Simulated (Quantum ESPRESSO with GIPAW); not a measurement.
# Working through the 1H shielding tensor of C3H12BN

A GIPAW calculation (PBEsol, plane-wave PAW, Quantum ESPRESSO with GIPAW in a patched development version; no macroscopic shape term) gives this shielding tensor, in ppm and Cartesian axes, for one H site of C3H12BN (atom 9; bound to C; site symmetry 1):

```
     20.937        2.159        0.120
      3.828       25.505       -0.765
      0.406        0.322       19.391
```

The cell is the R3m form of a database entry, atoms relaxed, static and at 0 K.

Reference lines, from the same functional and files: 1H: δ = (29.71 − σ) / 1.204, zero at TMS, fitted to 11 measured values, from Ca(BH4)2, Ca(OH)2, CsH2PO4, LiBH4, LiH, MgH2, NaH, NaOH and NH4H2PO4, with a scatter of 0.61 ppm r.m.s., with σ taken with the shape term of a sphere (5.6 ppm here). Kinds of site that fitted badly were split off after the misses were seen, so the scatter is that of the points kept.

**Task.** Find the isotropic shielding, the principal values, span and skew, and the reduced anisotropy and asymmetry, and turn them into shifts.

1. The isotropic value is a third of the trace: (20.937 + 25.505 + 19.391) / 3 = 21.94 ppm.

2. Line positions depend to first order on the symmetric part alone, (σ + σᵀ)/2. The antisymmetric part, at most 0.83 ppm here, drops out. Less the isotropic value, the symmetric part is

```
     -1.007        2.994        0.263
      2.994        3.561       -0.222
      0.263       -0.222       -2.553
```

3. For this traceless matrix D, let p = tr(D²)/6 = 6.395 and q = det(D)/2 = 15.75. With φ = arccos(q / p^(3/2)) / 3 = 4.39°, the eigenvalues are 2√p cos(φ + 120°·m): 5.04, -2.19 and -2.86. So σ11 = 19.09, σ22 = 19.76 and σ33 = 26.99 ppm.

4. Span Ω = σ33 − σ11 = 7.90 ppm. Skew κ = 3(σ_iso − σ22)/Ω = 0.83.

5. In the Haeberlen order, zz is the value farthest from σ_iso (26.99), yy the nearest (19.76). The reduced anisotropy is σ_zz − σ_iso = 5.04 ppm and η = (σ_yy − σ_xx)/(σ_zz − σ_iso) = 0.13.

6. On the shift scale δ = (29.71 − σ − 5.56) / 1.204: δ_iso = 1.83 ppm, δ11 = 4.20, δ22 = 3.65, δ33 = -2.36 ppm. From the shielding alone, a static powder pattern of a rigid site has its edges at δ11 and δ33 and its peak at δ22; dipolar couplings among these abundant spins would blur it. The line's scatter, 0.61 ppm, is the least error to expect on δ_iso. The slope was fitted to isotropic values, so its use on principal values is an assumption. The sphere's term is a rough estimate taken as isotropic; its anisotropy can move the principal values by a few ppm, most in hexagonal and trigonal cells, where this build's susceptibility is unreliable.

Measured cost of this study's runs, whether or not they are used above (PBEsol, BH12C3N, 17 atoms, k-mesh 3×3×3, cutoff 55 Ry), all on 4 MPI ranks of Arm Neoverse V1, shared host:

| program | run | wall time |
| --- | --- | --- |
| Quantum ESPRESSO's pw.x | SCF | 13 s |
| Quantum ESPRESSO's gipaw.x | NMR shieldings | 71 s |

Each time is that of one step. Some steps read the files of earlier runs, which need not all be listed here.

[Banner, clock, file and message-heading lines were taken out of the pw.x and gipaw.x logs.]

[Logs are printed without paths, hosts, clocks, repeated set-up lines and the standing remarks that a program may print on its own settings, such as how far it seeks lower states.]

[Hosts, paths, dates, database ids (printed as entryN), source tags and the programs' standing remarks are cut or masked in the printed files.]

[This study's Quantum ESPRESSO runs used a patched development version (8.0dev).]
